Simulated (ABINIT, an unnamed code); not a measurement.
# BP (F-43m): elastic constants by linear response, part 4 of 4

How stiff is BP (F-43m), and how do its ions respond?

ABINIT 10.8.3; DFT LDA, scalar-relativistic, plane waves, PseudoDojo norm-conserving pseudopotentials.

So far. Step 6 (Zone-centre response): The acoustic modes at Γ come out as far as 0.2 cm⁻¹ from zero, where they should vanish, a small numerical error; the Born charges miss their sum rule by 1.3e-4 e, which is good. Step 7 (Zone-centre analysis): The rule moves no optical mode by more than 0.1 cm⁻¹.

## (9) Finite strains in the unnamed code

Finite strains of the cell give the same constants by another road.

This step: DFT LDA, scalar-relativistic, plane waves, PseudoDojo norm-conserving pseudopotentials (unnamed code).

Contents of input.yaml:

```yaml
crystal:
  lattice:
    - [-2.243605153, 0.0, 2.243605153]
    - [0.0, 2.243605153, 2.243605153]
    - [-2.243605153, 2.243605153, 0.0]
  atoms:
    - { symbol: B, position: [0.0, 0.0, 0.0] }
    - { symbol: P, position: [0.25, 0.25, 0.25] }
kpoints:
  mp_grid: { grid: [12, 12, 12] }
hamiltonian:
  xc: lda
  pseudopotentials: { kind: nc, accuracy: standard }
scf:
  occupations: { method: fixed }
output:
  forces: true
  stress: true
  eigenvalues: true
basis:
  ecutwfc: 1278.935
elastic:
  mode: relaxed_ion
```

On the command line:

```console
$ dft run input.yaml --threads 4 --pin off --max-ram 8192MiB --backend cpu --events-out ev --progress --plain --runs-dir out
```

The program printed:

```text
Engine: dft, x86_64-unknown-linux-gnu
Pseudopotentials: kind: nc
Pseudopotential: B, nc, valence charge 3, recommended cutoff 1034.032677 eV (normal), B.nc.paw (PseudoDojo's, or run here from an input of PseudoDojo's; its table is named by hamiltonian.pseudopotentials.accuracy)
Pseudopotential: P, nc, valence charge 5, recommended cutoff 653.07327 eV (normal), P.nc.paw (PseudoDojo's, or run here from an input of PseudoDojo's; its table is named by hamiltonian.pseudopotentials.accuracy)
Functional definition: SPW92
  exchange = slater_x
  correlation = pw_c
Crystal: 2 atoms, lattice volume = 22.588 Å³
Basis set: ecut = 1278.935 eV, 2397 PW (Γ)
Bands: 8, of which v1, the nominal top of the filled ones, is band 4 counted from 1 (3 counted from 0)
Symmetry: 24 space group operations
Space group: F-43m (ITA 216), of the structure as read, at distance tolerance 2.8e-5 Å
k-points: 72 of 1728 (time reversal used)
Non-local potential: B, projectors of the file, l = 0: 2, l = 1: 2
Non-local potential: P, projectors of the file, l = 0: 2, l = 1: 2, l = 2: 2
Initial density: superposition of atomic densities (chi_scale 0.1, normalization cell, long waves kept (reshape's long-wave potential 0.00 eV rms))
Initial wavefunctions: pseudopotential atomic-orbital guess
Functional: x = slater, c = lda
SCF iter   1: F=—  HF=-271.537445 eV  |F-HF|=—  |Δ(HF+E_count)|=         —  Δρ=1.00e-1  dr2=2.55e0  ethr=3.10e-3  ⟨swp⟩=4.2  Hψ=4195  notcnv=0  defer=121
preconditioner: auto → none  [insulator: Δε(μ)=2.045 eV  Ē_g=13.158 eV  n_scr=0 (ndim 8)  ℏωp=22.1 eV  f_vac=0.000  ε∞_Penn≈3.8]
SCF iter   2: F=—  HF=-270.696688 eV  |F-HF|=—  |Δ(HF+E_count)|=   8.41e-1  Δρ=3.09e-2  dr2=1.61e-1  ethr=3.10e-3  ⟨swp⟩=3.1  Hψ=1739  notcnv=0  defer=119
SCF iter   3: F=—  HF=-270.650456 eV  |F-HF|=—  |Δ(HF+E_count)|=   4.62e-2  Δρ=1.19e-2  dr2=1.92e-2  ethr=2.01e-3  ⟨swp⟩=3.0  Hψ=1013  notcnv=0  defer=133
SCF iter   4: F=—  HF=-270.645642 eV  |F-HF|=—  |Δ(HF+E_count)|=   4.81e-3  Δρ=1.54e-3  dr2=2.35e-4  ethr=2.40e-4  ⟨swp⟩=3.2  Hψ=959  notcnv=0  defer=135
SCF iter   5: F=—  HF=-270.645622 eV  |F-HF|=—  |Δ(HF+E_count)|=   2.00e-5  Δρ=7.85e-5  dr2=8.70e-7  ethr=2.93e-6  ⟨swp⟩=1.8  Hψ=676  notcnv=0  defer=135
SCF iter   6: F=—  HF=-270.645622 eV  |F-HF|=—  |Δ(HF+E_count)|=   5.56e-7  Δρ=1.01e-5  dr2=9.78e-9  ethr=1.09e-8  ⟨swp⟩=2.7  Hψ=842  notcnv=0  defer=77
SCF iter   7: F=—  HF=-270.645622 eV  |F-HF|=—  |Δ(HF+E_count)|=  6.17e-10  Δρ=9.30e-7  dr2=2.48e-10  ethr=1.22e-10  ⟨swp⟩=2.5  Hψ=871  notcnv=0  defer=76
SCF iter   8: F=—  HF=-270.645622 eV  |F-HF|=—  |Δ(HF+E_count)|=  1.01e-10  Δρ=9.78e-8  dr2=2.25e-12  ethr=3.10e-12  ⟨swp⟩=2.3  Hψ=865  notcnv=0  defer=76
SCF iter   9: F=-270.645622 eV  HF=-270.645622 eV  |F-HF|=5.68e-14  |Δ(HF+E_count)|=  6.25e-13  Δρ=1.14e-8  dr2=2.87e-14  ethr=1.00e-12  ⟨swp⟩=7.5  Hψ=3986  notcnv=0
SCF 1 converged in 9 iterations: F = -270.645622 eV  dr2 = 2.87e-14
Crystal: 2 atoms, lattice volume = 22.497 Å³
Basis set: ecut = 1278.935 eV, 2333 PW (Γ)
Symmetry: 8 space group operations
k-points: 163 of 1728 (time reversal used)
Initial density: handed on by an earlier stage of this run
Initial wavefunctions: those handed on with the density
iter 1 solved again at ethr=2.37e-6 eV; its pass at ethr=3.10e-3 eV (dr2=1.90e-4 eV) is discarded
SCF iter   1: F=—  HF=-270.645284 eV  |F-HF|=—  |Δ(HF+E_count)|=         —  Δρ=8.26e-4  dr2=1.91e-4  ethr=2.37e-6  ⟨swp⟩=3.0  Hψ=10030  notcnv=0  defer=323
preconditioner: auto → none  [insulator: Δε(μ)=1.098 eV  Ē_g=12.998 eV  n_scr=0 (ndim 8)  ℏωp=22.1 eV  f_vac=0.000  ε∞_Penn≈3.9]
SCF iter   2: F=—  HF=-270.645222 eV  |F-HF|=—  |Δ(HF+E_count)|=   6.26e-5  Δρ=2.05e-4  dr2=8.94e-6  ethr=2.37e-6  ⟨swp⟩=2.2  Hψ=1931  notcnv=0  defer=271
SCF iter   3: F=—  HF=-270.645219 eV  |F-HF|=—  |Δ(HF+E_count)|=   2.77e-6  Δρ=7.71e-5  dr2=1.00e-6  ethr=1.12e-7  ⟨swp⟩=2.2  Hψ=1974  notcnv=0  defer=54
SCF iter   4: F=—  HF=-270.645219 eV  |F-HF|=—  |Δ(HF+E_count)|=   1.44e-7  Δρ=1.36e-5  dr2=1.65e-8  ethr=1.25e-8  ⟨swp⟩=2.0  Hψ=1956  notcnv=0
SCF iter   5: F=—  HF=-270.645219 eV  |F-HF|=—  |Δ(HF+E_count)|=   5.15e-9  Δρ=4.79e-7  dr2=5.12e-11  ethr=2.06e-10  ⟨swp⟩=1.0  Hψ=1304  notcnv=0
SCF iter   6: F=—  HF=-270.645219 eV  |F-HF|=—  |Δ(HF+E_count)|=  1.50e-11  Δρ=8.80e-8  dr2=9.74e-13  ethr=6.41e-13 (applied; sched 1.00e-12)  ⟨swp⟩=2.0  Hψ=1961  notcnv=0
SCF iter   7: F=-270.645219 eV  HF=-270.645219 eV  |F-HF|=5.68e-14  |Δ(HF+E_count)|=  1.14e-13  Δρ=1.07e-8  dr2=2.91e-14  ethr=1.00e-12  ⟨swp⟩=5.2  Hψ=4432  notcnv=0
SCF 2 converged in 7 iterations: F = -270.645219 eV  dr2 = 2.91e-14
Crystal: 2 atoms, lattice volume = 22.678 Å³
Basis set: ecut = 1278.935 eV, 2405 PW (Γ)
iter 1 solved again at ethr=9.53e-11 eV; its pass at ethr=3.10e-3 eV (dr2=7.63e-9 eV) is discarded
SCF iter   1: F=—  HF=-270.645216 eV  |F-HF|=—  |Δ(HF+E_count)|=         —  Δρ=6.10e-6  dr2=8.25e-9  ethr=9.53e-11  ⟨swp⟩=2.1  Hψ=9784  notcnv=0  defer=173
preconditioner: auto → none  [insulator: Δε(μ)=1.132 eV  Ē_g=12.936 eV  n_scr=0 (ndim 8)  ℏωp=22.1 eV  f_vac=0.000  ε∞_Penn≈3.9]
SCF iter   2: F=—  HF=-270.645216 eV  |F-HF|=—  |Δ(HF+E_count)|=   2.20e-9  Δρ=2.30e-6  dr2=8.16e-10  ethr=9.53e-11  ⟨swp⟩=2.0  Hψ=1935  notcnv=0  defer=173
SCF iter   3: F=—  HF=-270.645216 eV  |F-HF|=—  |Δ(HF+E_count)|=  9.24e-11  Δρ=7.43e-7  dr2=7.20e-11  ethr=1.02e-11  ⟨swp⟩=2.0  Hψ=1943  notcnv=0  defer=173
SCF iter   4: F=—  HF=-270.645216 eV  |F-HF|=—  |Δ(HF+E_count)|=  4.04e-12  Δρ=1.88e-7  dr2=2.78e-12  ethr=9.00e-13 (applied; sched 1.00e-12)  ⟨swp⟩=2.0  Hψ=1856  notcnv=0  defer=173
SCF iter   5: F=-270.645216 eV  HF=-270.645216 eV  |F-HF|=5.68e-14  |Δ(HF+E_count)|=  1.19e-12  Δρ=2.52e-9  dr2=9.48e-16  ethr=1.00e-12  ⟨swp⟩=4.0  Hψ=5068  notcnv=0
SCF 3 converged in 5 iterations: F = -270.645216 eV  dr2 = 9.48e-16
Crystal: 2 atoms, lattice volume = 22.633 Å³
SCF iter   1: F=—  HF=-270.645519 eV  |F-HF|=—  |Δ(HF+E_count)|=         —  Δρ=8.76e-8  dr2=6.65e-14  ethr=1.00e-12  ⟨swp⟩=7.0  Hψ=9809  notcnv=0  defer=241
preconditioner: auto → none  [insulator: Δε(μ)=1.145 eV  Ē_g=12.952 eV  n_scr=0 (ndim 8)  ℏωp=22.1 eV  f_vac=0.000  ε∞_Penn≈3.9]
SCF iter   2: F=-270.645519 eV  HF=-270.645519 eV  |F-HF|=2.84e-13  |Δ(HF+E_count)|=  6.82e-13  Δρ=4.39e-8  dr2=1.47e-14  ethr=1.00e-12  ⟨swp⟩=5.1  Hψ=4442  notcnv=0
SCF 4 converged in 2 iterations: F = -270.645519 eV  dr2 = 1.47e-14
Crystal: 2 atoms, lattice volume = 22.542 Å³
Basis set: ecut = 1278.935 eV, 2349 PW (Γ)
[...]
SCF iter   5: F=—  HF=-270.645401 eV  |F-HF|=—  |Δ(HF+E_count)|=  1.44e-11  Δρ=1.07e-7  dr2=2.28e-12  ethr=5.04e-13 (applied; sched 1.00e-12)  ⟨swp⟩=2.5  Hψ=3368  notcnv=0  defer=8
SCF iter   6: F=-270.645401 eV  HF=-270.645401 eV  |F-HF|=5.68e-14  |Δ(HF+E_count)|=  7.96e-13  Δρ=2.51e-8  dr2=7.32e-14  ethr=1.00e-12  ⟨swp⟩=3.8  Hψ=9385  notcnv=0
SCF 8 converged in 6 iterations: F = -270.645401 eV  dr2 = 7.32e-14
relax step   3: F+E_penalty+E_count = -270.64540110 eV  Δ(F+E_penalty+E_count) = -7.142e-6 eV  max|allowed force component| = 3.188e-8 eV/Å  Δτ_max = 0.0004 Å  (6 SCF iters, accepted)
[...]
relax step   1: F+E_penalty+E_count = -270.64555975 eV  Δ(F+E_penalty+E_count) = +0.000e0 eV  max|allowed force component| = 1.628e-2 eV/Å  Δτ_max = 0.0000 Å  (7 SCF iters, accepted)
[...]
relax step   2: F+E_penalty+E_count = -270.64556642 eV  Δ(F+E_penalty+E_count) = -6.666e-6 eV  max|allowed force component| = 4.424e-7 eV/Å  Δτ_max = 0.0004 Å  (6 SCF iters, accepted)
[...]
relax step   1: F+E_penalty+E_count = -270.64555975 eV  Δ(F+E_penalty+E_count) = +0.000e0 eV  max|allowed force component| = 1.628e-2 eV/Å  Δτ_max = 0.0000 Å  (7 SCF iters, accepted)
[...]
relax step   2: F+E_penalty+E_count = -270.64556642 eV  Δ(F+E_penalty+E_count) = -6.666e-6 eV  max|allowed force component| = 2.325e-9 eV/Å  Δτ_max = 0.0004 Å  (6 SCF iters, accepted)
[...]
relax step   1: F+E_penalty+E_count = -270.64537444 eV  Δ(F+E_penalty+E_count) = +0.000e0 eV  max|allowed force component| = 3.255e-2 eV/Å  Δτ_max = 0.0000 Å  (8 SCF iters, accepted)
iter 1 solved again at ethr=4.56e-8 eV; its pass at ethr=3.10e-3 eV (dr2=3.65e-6 eV) is discarded
SCF iter   1: F=—  HF=-270.645403 eV  |F-HF|=—  |Δ(HF+E_count)|=         —  Δρ=1.64e-4  dr2=4.15e-6  ethr=4.56e-8  ⟨swp⟩=2.8  Hψ=17266  notcnv=0  defer=536
SCF iter   2: F=—  HF=-270.645401 eV  |F-HF|=—  |Δ(HF+E_count)|=   1.56e-6  Δρ=6.27e-5  dr2=4.48e-7  ethr=4.56e-8  ⟨swp⟩=2.0  Hψ=3106  notcnv=0
SCF iter   3: F=—  HF=-270.645401 eV  |F-HF|=—  |Δ(HF+E_count)|=   1.03e-7  Δρ=9.97e-6  dr2=8.59e-9  ethr=5.60e-9  ⟨swp⟩=2.0  Hψ=3160  notcnv=0
SCF iter   4: F=—  HF=-270.645401 eV  |F-HF|=—  |Δ(HF+E_count)|=  3.04e-11  Δρ=3.97e-7  dr2=1.94e-11  ethr=1.07e-10  ⟨swp⟩=1.2  Hψ=2348  notcnv=0
SCF iter   5: F=—  HF=-270.645401 eV  |F-HF|=—  |Δ(HF+E_count)|=  6.82e-12  Δρ=1.62e-7  dr2=6.50e-12  ethr=2.42e-13 (applied; sched 1.00e-12)  ⟨swp⟩=2.2  Hψ=3447  notcnv=0
SCF iter   6: F=-270.645401 eV  HF=-270.645401 eV  |F-HF|=0.00e0  |Δ(HF+E_count)|=  1.93e-12  Δρ=3.65e-8  dr2=9.17e-14  ethr=1.00e-12  ⟨swp⟩=4.0  Hψ=9597  notcnv=0
SCF 17 converged in 6 iterations: F = -270.645401 eV  dr2 = 9.17e-14
relax step   2: F+E_penalty+E_count = -270.64540110 eV  Δ(F+E_penalty+E_count) = -2.667e-5 eV  max|allowed force component| = 6.073e-7 eV/Å  Δτ_max = 0.0008 Å  (6 SCF iters, accepted)
iter 1 solved again at ethr=1.00e-12 eV; its pass at ethr=3.10e-3 eV (dr2=9.13e-14 eV) is discarded
SCF iter   1: F=—  HF=-270.645401 eV  |F-HF|=—  |Δ(HF+E_count)|=         —  Δρ=3.65e-8  dr2=9.16e-14  ethr=1.00e-12  ⟨swp⟩=1.7  Hψ=16255  notcnv=0
SCF iter   2: F=-270.645401 eV  HF=-270.645401 eV  |F-HF|=1.14e-13  |Δ(HF+E_count)|=  5.68e-14  Δρ=1.77e-8  dr2=1.79e-14  ethr=1.00e-12  ⟨swp⟩=4.9  Hψ=7290  notcnv=0
SCF 18 converged in 2 iterations: F = -270.645401 eV  dr2 = 1.79e-14
SCF converged after 9 iterations
Free energy (F): -270.645622 eV
Harris-Foulkes:  -270.645622 eV  (|F-HF|=5.68e-14)
Internal energy: -270.645622 eV  (E = F + TS)
E sigma→0 (E₀):  -270.645622 eV
Fermi energy:    9.482241 eV
--- Per-component energies (eV) ---
  E_band       = 23.124194
  E_kinetic    = 128.760184
  E_local      = -65.614889  (includes V_loc(G=0)·N_el)
  E_nonlocal   = 29.221454
  E_hartree    = 16.685852
  E_xc         = -90.975292
  E_vxc        = -102.614258  (∫ρ·V_xc dr)
  E_ewald      = -288.722930
  E_smearing   = -0.000000  (= −TS)
  E_closure    = -0.000000  (closes the sum)
  Σ components = -270.645622   (vs F -270.645622, Δ=0.00e0)
--- Forces (eV/Å), atoms counted from 1 ---
  atom   1  B     -0.00000000    -0.00000000    -0.00000000
  atom   2  P      0.00000000     0.00000000    -0.00000000
  max |Σ_I F_I| component: 8.33e-17 eV/Å
--- Stress (GPa, compression-positive) ---
       -0.005138       0.000000       0.000000
       -0.000000      -0.005138       0.000000
        0.000000       0.000000      -0.005138
  P = ⅓ Tr σ = -0.0051 GPa (-0.051 kbar)
--- Band table (eV; the first three rows and the last of 72) ---
  k-point 0: bands = ["-6.2157", "9.4822", "9.4822", "9.4822", "12.9242", "12.9242", "12.9242", "17.3415"]
  k-point 1: bands = ["-6.0871", "8.5139", "9.2637", "9.2637", "13.2258", "13.2258", "13.2876", "17.6800"]
  k-point 2: bands = ["-5.7044", "6.6105", "8.8036", "8.8036", "13.5974", "13.8429", "13.8429", "18.4934"]
  k-point 71: bands = ["-0.9036", "1.4093", "3.6060", "3.8019", "14.7273", "16.2322", "16.8520", "17.1313"]
--- Elastic constants: 2 strain directions × 4 members + reference (group order 24) ---
  dense FFT box of the reference and of every strained cell: 40×40×40
  strains applied: 11, 23; error gains: componentwise 1.00 (the most a stress slope's error grows in a printed constant), spectral 1.73 (1 for all six strains in a standard setting)
  C = ∂σ_k/∂η_j (tension-positive GPa; Voigt order 11 22 33 23 13 12):
       358.473     82.848     82.848      0.000      0.000      0.000
        82.848    358.473     82.848      0.000      0.000      0.000
        82.848     82.848    358.473      0.000      0.000      0.000
        -0.000     -0.000     -0.000    195.507      0.000      0.000
         0.000      0.000     -0.000     -0.000    195.507      0.000
        -0.000      0.000      0.000      0.000      0.000    195.507
  reference stress σ⁰ (GPa):      0.005      0.005      0.005     -0.000     -0.000      0.000
  C* (energy form; C + prestress term) asymmetry max|C*_kj − C*_jk| = 1.421e-14 GPa — a small one proves nothing (zero by symmetry where the batch's group is 432, −43m or m−3m); a large one is finite-difference/SCF noise where every solve meets its electron count
  moduli (Voigt/Reuss/Hill, GPa): K = 174.72/174.72/174.72   G = 172.43/167.46/169.95   E = 385.01   ν = 0.133
  mechanically stable: yes (min eigenvalue of sym C = 195.51 GPa)
  strain η (Voigt 11):  stress-route row diagonal C_11 = 358.47 GPa, energy-path curvature d²(F+E_count+ΔE)/dδ²/Ω₀ = 358.47 GPa
    cells at ±δ against ±2δ: C21 82.85 and 82.86 GPa, apart by 0.00 % of the column's largest entry
         δ    σ_11 (GPa)             F (eV)   n_scf  n_hpsi   n_pw
    -4.000e-3      -1.4348        -270.6452190       7   24984   2361   relax 0 steps, max|allowed force component| 2.78e-17 eV/Å
    -2.000e-3      -0.7133        -270.6455218       2   15966   2373   relax 0 steps, max|allowed force component| 3.14e-16 eV/Å
     2.000e-3       0.7206        -270.6455192       2   15643   2397   relax 0 steps, max|allowed force component| 4.16e-17 eV/Å
     4.000e-3       1.4329        -270.6452156       5   21983   2405   relax 0 steps, max|allowed force component| 2.78e-17 eV/Å
  strain η (Voigt 23):  stress-route row diagonal C_44 = 195.51 GPa, energy-path curvature d²(F+E_count+ΔE)/dδ²/Ω₀ = 195.50 GPa
    cells at ±δ against ±2δ: C44 195.51 and 195.51 GPa, apart by 0.00 % of the column's largest entry
         δ    σ_23 (GPa)             F (eV)   n_scf  n_hpsi   n_pw
    -4.000e-3      -0.7820        -270.6454011       2   25918   2369   relax 3 steps, max|allowed force component| 3.19e-8 eV/Å
    -2.000e-3      -0.3910        -270.6455664       2   26000   2377   relax 2 steps, max|allowed force component| 4.42e-7 eV/Å
     2.000e-3       0.3910        -270.6455664       2   26002   2377   relax 2 steps, max|allowed force component| 2.32e-9 eV/Å
     4.000e-3       0.7820        -270.6454011       2   25933   2369   relax 2 steps, max|allowed force component| 6.07e-7 eV/Å
```

It took 70 s on 4 threads of Intel Xeon at 2.70GHz, shared host; peak memory 0.61 GiB; 4.4 min of CPU time.

This step gave:

```
pressure          : -0.005138 GPa
gap on the k-mesh : 1.157 eV
```

The Voigt bulk modulus by finite strains is 174.7 GPa.

## (10) The two compared

The two runs side by side. Further quantities:

```tsv
quantity	ABINIT	unnamed code
C11 (GPa)	358.5	358.5
C12 (GPa)	82.84	82.85
C13 (GPa)	82.84	82.85
C22 (GPa)	358.5	358.5
C23 (GPa)	82.84	82.85
C33 (GPa)	358.5	358.5
C44 (GPa)	195.5	195.5
C55 (GPa)	195.5	195.5
C66 (GPa)	195.5	195.5
```

## (11) Results

```
space group after relaxation                                           : F-43m
volume per atom                                                        : 11.3 Å³
highest optical zone-centre mode (no LO-TO term)                       : 821.0 cm⁻¹
highest mode moved by the LO-TO term                                   : 828.5 cm⁻¹
mean high-frequency dielectric constant                                : 9.14
largest Born charge in size (third of the trace)                       : 0.643 e
mean static dielectric constant                                        : 9.30
C11, C33, C44, C12 (relaxed ions)                                      : 358.5, 358.5, 195.5, 82.84 GPa
imaginary optical modes at the zone centre (no q mesh in this session) : none
```

BP (F-43m) has a bulk modulus of 174.7 GPa (Voigt mean, relaxed ions). Its largest piezoelectric constant is 0.11 C/m² in size. At the LDA level the optical modes of BP (F-43m) at the zone centre (no LO-TO term) lie at 821 cm⁻¹. Along the directions run, the highest mode that the macroscopic field moves lies at 829 cm⁻¹. Lattice motion raises the mean dielectric constant from 9.135 to 9.302. Letting the ions relax under strain lowers the stiffness by up to 24 GPa. Strain response and finite strains agree within 0.0 % of the largest constant. The Lyddane-Sachs-Teller relation holds: (ωLO/ωTO)² is 1.02 and ε₀/ε∞ is 1.02. These are harmonic frequencies at zero temperature: anharmonic shifts and linewidths and thermal expansion are left out.

Computed beside measured:

| quantity | measured | LDA PseudoDojo norm-conserving, ABINIT |
| --- | --- | --- |
| lattice constant a (Å) | 4.5383 | 4.487 (-1.1 %) |
| Raman mode, TO at Gamma (T2), ambient … (cm⁻¹) | 794 | 821 (+3.4 %) |

Measured values from arxiv:1906.04101 (2019) and arxiv:1505.05714 (2015).

**Verdict.** The lattice constant a is off by -1.1 %: fair agreement. The Raman mode is off by +3.4 %: fair agreement. The grades are ours: good and fair within 0.7 and 1.5 % for the lattice constant a and 3 and 7 % for the Raman mode. For lattice constants and Raman mode the calculation has a static lattice, without zero-point motion or thermal expansion (measured at up to 300 K).

[Host names and launcher messages were left out of these logs when they were recorded.]

[Logs are printed without paths, hosts, clocks, repeated set-up lines and the standing remarks that a program may print on its own settings, such as how far it seeks lower states.]

[Hosts, paths, dates, database ids (printed as entryN), source tags and the programs' standing remarks are cut or masked in the printed files.]
